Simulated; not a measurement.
**CoSi2: convergence and level of theory in optics**

Settings are changed, step by step, from a base run on CoSi2. The cell comes from an older database entry, whose edges can differ from later determinations, mostly by under a per cent.

Calculated with an electronic-structure code; DFT, PBE, plane-wave PAW, default files, scalar-relativistic, independent-particle optical response without local fields.

This is a report of a sequence of runs, with most program output left out.

The database entry behind the starting cell differs from later determinations by our own check (0.1 to 0.3 % short, probably kX units), so it need not match the best structure at ambient conditions.

## (1) The structure

Symmetry: Fm-3m, No. 225, cubic system. Conventional cell: a = 5.356 Å, b = 5.356 Å, c = 5.356 Å, α = 90.00°, β = 90.00°, γ = 90.00°. Nearest to Co lie 8 Si at 2.32 Å. Nearest to Si lie 4 Co at 2.32 Å. Farther neighbours are not listed.

Structure file:

```cif
data_structure
_symmetry_space_group_name_H-M 'P 1'
_symmetry_Int_Tables_number 1
_cell_length_a 3.7873
_cell_length_b 3.7873
_cell_length_c 3.7873
_cell_angle_alpha 60.000
_cell_angle_beta 60.000
_cell_angle_gamma 60.000
_cell_volume 38.41
loop_
_atom_site_label
_atom_site_type_symbol
_atom_site_fract_x
_atom_site_fract_y
_atom_site_fract_z
_atom_site_occupancy
Co1 Co 0.00000 0.00000 0.00000 1
Si2 Si 0.75000 0.75000 0.75000 1
Si3 Si 0.25000 0.25000 0.25000 1
```

## (2) Spectrum

With the density converged, the vertical transitions are summed over the zone.

input.yaml reads:

```yaml
crystal:
  lattice:
    - [0.0, 2.678, 2.678]
    - [2.678, 0.0, 2.678]
    - [2.678, 2.678, 0.0]
  atoms:
    - { symbol: Co, position: [0.0, 0.0, 0.0] }
    - { symbol: Si, position: [0.75, 0.75, 0.75] }
    - { symbol: Si, position: [0.25, 0.25, 0.25] }
kpoints:
  mp_grid: { grid: [10, 10, 10] }
scf:
  occupations: { method: fermi_dirac, width: 0.1 }
hamiltonian:
  xc: pbe
  pseudopotentials: { kind: paw }
output:
  optics:
    e_range: [0, 40]
    de: 0.05
    sigma: 0.1
    drude_damping: 0.2
    nscf_kmesh: { grid: [13, 13, 13] }
    bands: auto
```

Run with:

```bash
dft run input.yaml --threads 2 --pin off --max-ram 5120MiB --backend cpu --events-out ev --progress --plain --runs-dir out
```

Elapsed: 35 s, on 2 threads of Arm Neoverse V2, shared host; peak memory 1.1 GiB; 68 s of CPU time.

Read-outs, printed or worked out from the files:

| Property | Result |
| --- | --- |
| main peak of the optical conductivity above 1 eV, first axis | 5.388 eV |
| centre of weight of the strongest loss peak in the window | 20.72 eV |
| Drude plasma energy, first axis | 6.310 eV |
| bands summed | 60 |
| spectra valid up to | 47.84 eV |
| program's estimate of the k-sum error in Im epsilon | 0.23 % |
| electrons in the f-sum | 15.35 |

The Im ε, any direction has structure finer than the step of the table below, so its rows give means over 1 eV, whole bins alone (the curve runs from 0.3 to 40 eV). Peaks (eV: height): 3.0: 17.6, 5.4: 25.6, 6.0: 20.6.

The Im ε, any direction by photon energy; means over each step:

```tsv
photon energy (eV)	Im ε, any direction
1	26.1
2	7.43
3	13.1
4	11.2
5	14.9
6	17.3
7	8.69
8	5.80
9	3.54
10	2.43
11	1.92
12	1.39
13	0.942
14	0.755
15	0.616
16	0.560
17	0.449
18	0.361
19	0.353
20	0.299
21	0.311
22	0.299
23	0.252
24	0.219
25	0.189
26	0.159
27	0.135
28	0.130
29	0.116
30	0.118
31	0.109
32	0.127
33	0.120
34	0.125
35	0.133
36	0.132
37	0.130
38	0.116
39	0.0983
```

## (3) Norm-conserving files

Norm-conserving potentials need a higher cutoff and treat the core region otherwise than PAW, so they check the potentials.

This step: DFT, PBE, plane waves, norm-conserving files, scalar-relativistic, independent-particle optical response without local fields.

Edit input.yaml of step 2 so:

```diff
@@ -15,3 +15,3 @@
   xc: pbe
-  pseudopotentials: { kind: paw }
+  pseudopotentials: { kind: nc }
 output:
```

It took 84 s on 2 threads; peak memory 1.3 GiB.

Read-outs, printed or worked out from the files:

```
main peak of the optical conductivity above 1 eV, first axis : 5.378 eV
centre of weight of the strongest loss peak in the window    : 20.68 eV
Drude plasma energy, first axis                              : 6.309 eV
spectra valid up to                                          : 48.08 eV
electrons in the f-sum                                       : 15.18
```

The Im ε has structure finer than the step of the table below, so its rows give means over 1 eV, whole bins alone (the curve runs from 0.3 to 40 eV). Peaks (eV: height): base run 3.0: 17.6, 5.4: 25.6, 6.0: 20.6; norm-conserving files 2.9: 17.9, 5.3: 25.4, 6.0: 20.4.

The runs together. Im ε against photon energy; means over each step:

```tsv
photon energy (eV)	base run	norm-conserving files
1	26.1	26.2
2	7.43	7.52
3	13.1	13.1
4	11.2	11.2
5	14.9	15.0
6	17.3	17.1
7	8.69	8.63
8	5.80	5.77
9	3.54	3.52
10	2.43	2.42
11	1.92	1.91
12	1.39	1.38
13	0.942	0.943
14	0.755	0.755
15	0.616	0.617
16	0.560	0.556
17	0.449	0.447
18	0.361	0.359
19	0.353	0.351
20	0.299	0.296
21	0.311	0.307
22	0.299	0.295
23	0.252	0.248
24	0.219	0.217
25	0.189	0.187
26	0.159	0.156
27	0.135	0.133
28	0.130	0.128
29	0.116	0.113
30	0.118	0.113
31	0.109	0.104
32	0.127	0.120
33	0.120	0.118
34	0.125	0.120
35	0.133	0.131
36	0.132	0.128
37	0.130	0.127
38	0.116	0.112
39	0.0983	0.0946
```

The conductivity's main peak above 1 eV hardly moves (5.388 to 5.378 eV), the Drude plasma energy along the first axis stays at 6.31 eV and the centre of weight of the strongest loss peak stays at 20.7 eV, at 2.4 times the base run's time.

## (4) Electronic temperature

Against step 2, at the same geometry, the smearing width changes.

This step: DFT, PBE, plane-wave PAW, default files, scalar-relativistic, independent-particle optical response without local fields.

Edit input.yaml of step 3 so:

```diff
@@ -12,6 +12,6 @@
 scf:
-  occupations: { method: fermi_dirac, width: 0.1 }
+  occupations: { method: fermi_dirac, width: 0.2 }
 hamiltonian:
   xc: pbe
-  pseudopotentials: { kind: nc }
+  pseudopotentials: { kind: paw }
 output:
```

Wider smearing eases the sum over k-points of a metal but moves the result away from its zero-temperature value.

Elapsed: 39 s, on 2 threads; peak memory 1.1 GiB; 76 s of CPU time.

Read-outs, printed or worked out from the files:

```
main peak of the optical conductivity above 1 eV, first axis : 5.387 eV
centre of weight of the strongest loss peak in the window    : 20.71 eV
Drude plasma energy, first axis                              : 6.194 eV
bands summed                                                 : 61
spectra valid up to                                          : 47.83 eV
program's estimate of the k-sum error in Im epsilon          : 0.22 %
electrons in the f-sum                                       : 15.44
```

The Fermi-Dirac width of 0.2 eV acts as an electron temperature of 2300 K in the carriers' term.

The Im ε has structure finer than the step of the table below, so its rows give means over 1 eV, whole bins alone (the curve runs from 0.3 to 40 eV). Peaks (eV: height): base run 3.0: 17.6, 5.4: 25.6, 6.0: 20.6; electronic temperature 3.0: 17.4, 5.4: 25.3, 6.0: 20.4.

The runs together. The Im ε by photon energy; means over each step:

```tsv
photon energy (eV)	base run	electronic temperature
1	26.1	27.0
2	7.43	7.98
3	13.1	13.2
4	11.2	11.2
5	14.9	14.9
6	17.3	17.2
7	8.69	8.65
8	5.80	5.80
9	3.54	3.56
10	2.43	2.42
11	1.92	1.91
12	1.39	1.39
13	0.942	0.943
14	0.755	0.754
15	0.616	0.615
16	0.560	0.561
17	0.449	0.450
18	0.361	0.360
19	0.353	0.353
20	0.299	0.299
21	0.311	0.310
22	0.299	0.298
23	0.252	0.252
24	0.219	0.219
25	0.189	0.189
26	0.159	0.159
27	0.135	0.135
28	0.130	0.131
29	0.116	0.117
30	0.118	0.119
31	0.109	0.110
32	0.127	0.127
33	0.120	0.120
34	0.125	0.125
35	0.133	0.133
36	0.132	0.132
37	0.130	0.130
38	0.116	0.117
39	0.0983	0.0984
```

The conductivity's main peak above 1 eV stays at 5.39 eV, the Drude plasma energy along the first axis goes from 6.31 to 6.19 eV and the centre of weight of the strongest loss peak stays at 20.7 eV, at about the same cost.

## (5) Strain, x -1.0 %

Deforming the cell changes overlaps and with them gaps and oscillator strengths.

input.yaml, the sections that differ from step 4:

```yaml
crystal:
  lattice:
    - [0.0, 2.678, 2.678]
    - [2.65122, 0.0, 2.678]
    - [2.65122, 2.678, 0.0]
  atoms:
    - { symbol: Co, position: [0.0, 0.0, 0.0] }
    - { symbol: Si, position: [0.75, 0.75, 0.75] }
    - { symbol: Si, position: [0.25, 0.25, 0.25] }
scf:
  occupations: { method: fermi_dirac, width: 0.1 }
# kpoints, hamiltonian, output: as in step 4
```

Wall time 2 min (2 threads); peak memory 1.4 GiB.

This step gave:

| Property | Result |
| --- | --- |
| main peak of the optical conductivity above 1 eV, first axis | 5.475 eV |
| centre of weight of the strongest loss peak in the window | 20.81 eV |
| Drude plasma energy, first axis | 6.300 eV |
| bands summed | 60 |
| spectra valid up to | 48.36 eV |
| program's estimate of the k-sum error in Im epsilon | 0.21 % |
| electrons in the f-sum | 15.39 |

The atoms keep their fractional positions in the strained cell; they aren't relaxed.

The conductivity's main peak above 1 eV goes from 5.39 to 5.48 eV, the Drude plasma energy along the first axis hardly moves (6.310 to 6.300 eV) and the centre of weight of the strongest loss peak goes from 20.7 to 20.8 eV, at 3.4 times the base run's time.

## (6) Another setting tried

In this try the input is made faulty on purpose, to show what that does.

Edit input.yaml of step 5 so:

```diff
@@ -3,4 +3,4 @@
     - [0.0, 2.678, 2.678]
-    - [2.65122, 0.0, 2.678]
-    - [2.65122, 2.678, 0.0]
+    - [2.678, 0.0, 2.678]
+    - [2.678, 2.678, 0.0]
   atoms:
@@ -13,2 +13,4 @@
   occupations: { method: fermi_dirac, width: 0.1 }
+  max_iter: 2
+  convergence: { accept_max_iter: true }
 hamiltonian:
```

Elapsed: 35 s, on 2 threads; peak memory 1.1 GiB.

The fault put into the input: a ground state stopped after two or three iterations (scf.convergence = {"accept_max_iter": true}).

The cure is to go back to the base run's input.

## (7) Sum at the mesh points, shifted, 13×13×13

Without k·p interpolation the sum runs over the mesh points alone, as most programs do it; it is cheaper and noisier.

input.yaml, the sections that differ from step 6:

```yaml
scf:
  occupations: { method: fermi_dirac, width: 0.1 }
output:
  optics:
    e_range: [0, 40]
    de: 0.05
    sigma: 0.1
    drude_damping: 0.2
    nscf_kmesh: { grid: [13, 13, 13], shift: [0.5, 0.5, 0.5] }
    kdotp_interpolation: "off"
    bands: auto
# crystal, kpoints, hamiltonian: as in step 6
```

It took 33 s on 2 threads; peak memory 0.7 GiB; 64 s of CPU time.

This step gave:

- centre of weight of the strongest loss peak in the window: 20.73 eV
- Drude plasma energy, first axis: 6.348 eV
- spectra valid up to: 48.83 eV
- electrons in the f-sum: 15.36

The sum runs over mesh points 0.16 Å⁻¹ apart with no interpolation, so peaks are partly noise of the mesh, and the Drude plasma energy, a sum over the Fermi surface, isn't converged.

The Im ε has structure finer than the step of the table below, so its rows give means over 1 eV, whole bins alone (the curve runs from 0.3 to 40 eV). Peaks (eV: height): base run 3.0: 17.6, 5.4: 25.6, 6.0: 20.6; sum at the mesh points, shifted, 13×13×13 3.0: 17.6, 4.1: 14.0, 5.4: 25.7, 6.0: 21.1.

The runs together. The Im ε by photon energy; means over each step:

```tsv
photon energy (eV)	base run	sum at the mesh points, shifted, 13×13×13
1	26.1	26.5
2	7.43	7.43
3	13.1	13.0
4	11.2	11.1
5	14.9	15.0
6	17.3	17.3
7	8.69	8.66
8	5.80	5.70
9	3.54	3.57
10	2.43	2.44
11	1.92	1.94
12	1.39	1.39
13	0.942	0.918
14	0.755	0.771
15	0.616	0.624
16	0.560	0.569
17	0.449	0.440
18	0.361	0.355
19	0.353	0.354
20	0.299	0.301
21	0.311	0.312
22	0.299	0.299
23	0.252	0.249
24	0.219	0.221
25	0.189	0.188
26	0.159	0.161
27	0.135	0.135
28	0.130	0.128
29	0.116	0.116
30	0.118	0.117
31	0.109	0.111
32	0.127	0.125
33	0.120	0.119
34	0.125	0.130
35	0.133	0.131
36	0.132	0.132
37	0.130	0.131
38	0.116	0.116
39	0.0983	0.0974
```

The Drude plasma energy along the first axis goes from 6.31 to 6.35 eV and the centre of weight of the strongest loss peak stays at 20.7 eV, at about the same cost.

## (8) The ladder

Missteps, static runs and runs along another axis are left out of this table.

Times are for 2 threads of Arm Neoverse V2, shared host. The series side by side:

```tsv
no.	run	Drude plasma energy, first axis (eV)	centre of weight of the strongest loss peak in the window (eV)	time	memory (GiB)
1	spectrum	6.310	20.72	35 s	1.1
2	norm-conserving files	6.309	20.68	84 s	1.3
3	electronic temperature	6.194	20.71	39 s	1.1
4	strain, x -1.0 %	6.300	20.81	2 min	1.4
5	sum at the mesh points, shifted, 13×13×13 (k not converged)	6.348	20.73	33 s	0.7
```

## (9) Summary of results

| Item | Value |
| --- | --- |
| main peak of the optical conductivity above 1 eV, first axis | 5.39 eV |
| Drude plasma energy, first axis | 6.31 eV |
| centre of weight of the strongest loss peak in the window, first axis | 20.7 eV |

In words: The Drude plasma energy along the first axis, missteps apart, moves most in “electronic temperature” (-2 %). It changes by under 1 % in “sum at the mesh points, shifted, 13×13×13”, “strain, x -1.0 %” and “norm-conserving files”. Along x the bare Drude plasma energy is 6.3 eV; Re ε first rises through zero at 1.72 eV, far lower, because interband transitions screen the carriers. Im ε is 6.5 there, so the loss peak at that energy is weak. Across the runs of step 8 the Drude plasma energy, first axis runs from 6.19 eV (electronic temperature) to 6.35 eV (sum at the mesh points, shifted, 13×13×13 (k not converged)), while the wall time spans a factor of 3.6. In the base run ε includes the program's bounded estimate of what the bands above those summed add. The carriers' damping of 0.2 eV is typed, not computed; at 0.8 eV the carriers give 52 % of Im ε along the first axis; the rest comes from the sum over bands, which at low energy also holds close bands and the noise of the mesh. The run has no spin polarisation. A start with parallel moments lost them; other magnetic orders weren't tried. The Fermi-Dirac width of 0.1 eV acts as an electron temperature of 1200 K in the carriers' term.

[Logs are printed without paths, hosts, clocks, repeated set-up lines and the standing remarks that a program may print on its own settings, such as how far it seeks lower states.]

[Hosts, paths, dates, database ids (printed as entryN), source tags and the programs' standing remarks are cut or masked in the printed files.]
